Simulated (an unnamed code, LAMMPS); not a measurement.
## Amorphous 28Y2O3-72Al2O3 (mol %) (90 atoms): a reference run and its variants

Density of this cell: 3.73 g/cm³. The cell holds 90 atoms: 10 Y, 26 Al and 54 O. Cell: a = 10.295 Å, b = 10.295 Å, c = 10.295 Å, α = 90.0°, β = 90.0°, γ = 90.0°. 90 atoms (10 Er, 26 Al, 54 O) placed at random at 4.86 g/cm³, melted at 5000 K for 10 ps at fixed volume with the Morse and Coulomb pair potential with partial charges (Pedone, Malavasi, Menziani, Cormack and Segre, J. Phys. Chem. B 110, 11780 (2006)). Quenched from 5000 K to 300 K at 20 K/ps and fixed volume, held 10 ps at zero pressure, then minimised at fixed cell. Then Er was replaced by Y and the cell scaled by 1.009 (the potential has no terms for the new elements, so the cell is a start for a DFT relaxation).

Geometry: as built.

Reference run: Kohn-Sham DFT, PBE, PAW (set soft_2), plane waves (unnamed code), cutoff 420 eV, Γ point, fermi-dirac smearing of 0.05 eV.

| Property | Result |
| --- | --- |
| r.m.s. force component | 0.5006 eV/Å |
| pressure | 4.962 GPa |
| gap (highest filled to lowest empty level) | 3.753 eV |
| SCF cycles | 9 |
| time | 5.2 s on 4 threads of AMD EPYC 9B45 (Zen 5), shared host |

Q: Estimate how much each variant changes the results, and its time and memory.
- k-mesh 2×2×2
- support functions low
- rPW86 exchange with PBE correlation+rVV10
- functional PBE0

Differences are against the plane-wave reference (Kohn-Sham DFT, PBE, PAW (set soft_2), plane waves), whose r.m.s. force component is 0.501 eV/Å. Energies are set beside the reference only for runs with its functional, potentials and electron count. Times are for 4 threads of AMD EPYC 9B45 (Zen 5), shared host. The reference's time includes ELF and grids, which some other runs skip.

```csv
run,"Δ force, r.m.s. (meV/Å)",share of r.m.s. force (%),Δ energy (meV/atom),Δ pressure (GPa),Δ gap (eV),cycles,time,host memory (GiB)
reference,-,-,-,-,-,9,5.2 s,1.4
k-mesh 2×2×2,6.55,1.31,-2.04,0.0253,0.0036,9,37 s,6.9
support functions low,0.847,0.169,-4.67,0.0104,0,12,62 s,3.0
rPW86 exchange with PBE correlation+rVV10,52.2,10.4,-,0.388,-0.180,10,10 s,1.8
functional PBE0,106,21.2,-,-4.79,2.37,17,74 s,3.3
```

Among the changes of functional, dispersion, potentials or spin set against this reference, functional PBE0 moves the forces most, by 106 meV/Å r.m.s. (21 %). Among numerical settings the force difference runs from 0.85 meV/Å (support functions low) to 6.5 meV/Å (k-mesh 2×2×2). The tighter setting k-mesh 2×2×2 moves forces by 1.3 %, so the reference isn't converged in that respect. At 90 atoms the run with support functions low takes roughly 12 times the time of plane waves (whose run also made extra analyses, so the like-for-like ratio is larger), in 12 SCF cycles against 9. Differences between support functions and plane waves include what basis error the plane-wave run still has. The gap changes by +2.37 eV with PBE0. 

[Logs are printed without paths, hosts, clocks, repeated set-up lines and the standing remarks that a program may print on its own settings, such as how far it seeks lower states.]

[Hosts, paths, dates, database ids (printed as entryN), source tags and the programs' standing remarks are cut or masked in the printed files.]
